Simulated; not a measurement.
Consider CoO, space group I4/mmm.

```cif
data_structure
_symmetry_space_group_name_H-M 'P 1'
_symmetry_Int_Tables_number 1
_cell_length_a 2.9981
_cell_length_b 5.9962
_cell_length_c 2.9981
_cell_angle_alpha 119.605
_cell_angle_beta 119.605
_cell_angle_gamma 90.686
_cell_volume 38.34
loop_
_atom_site_label
_atom_site_type_symbol
_atom_site_fract_x
_atom_site_fract_y
_atom_site_fract_z
_atom_site_occupancy
Co1 Co 0.00000 0.00000 0.00000 1
Co2 Co 0.00000 0.50000 0.00000 1
O3 O 0.50000 0.25000 0.00000 1
O4 O 0.50000 0.75000 0.00000 1
```

Computed with an electronic-structure code: PBEsol with U = 3.5 eV on Co d; plane-wave spin-polarised DFT, collinear, default PAW files, self-consistent single point. Settings: cutoff 420 eV, 14×7×14 k-mesh, Fermi-Dirac occupations, smearing width 0.02 eV, search for lower states off, initial order antiferro q=(0,1/2,0) +-, supercell matrix ([1, 0, 0], [0, 2, 0], [0, 0, 1]), start orbitals matrices of the lowest run so far, starting moments 3 -3 0 0 μB. Functional: PBEsol with U = 3.5 eV on Co d. The cell is a database entry; whether it is the phase that this substance takes at low temperature was not checked, so the results belong to this structure alone. The program's own search for lower states was off in the run that this rests on.

Predict the site moment.

Opposed moments of equal size cancel, so the cell has no net moment. Symmetry leaves 2 kinds of site among the 4 atoms, and equivalent atoms carry values of equal size. Of the site moment by atom, the largest in size is -2.51 μB, on Co2.

Site moment by atom:

```csv
atom,site moment (μB)
Co1,2.51
Co2,-2.51
O3,0.00
O4,0.00
```

Cost of the run (SCF, PBEsol+U, spin-polarised, CoO, 4 atoms, k-mesh 14×7×14, cutoff 420 eV): 9.8 s of wall time on 4 threads of Intel Xeon 6975P-C (Granite Rapids), shared host.

[Logs and program files are shortened in this print: banners, set-up blocks, solver, clock and traceback lines can be left out without a mark of their own.]

[Logs are printed without paths, hosts, clocks, repeated set-up lines and the standing remarks that a program may print on its own settings, such as how far it seeks lower states.]

[Hosts, paths, dates, database ids (printed as entryN), source tags and the programs' standing remarks are cut or masked in the printed files.]

[Where a cell is said to come from a database of computed structures, the database is the Materials Project.]
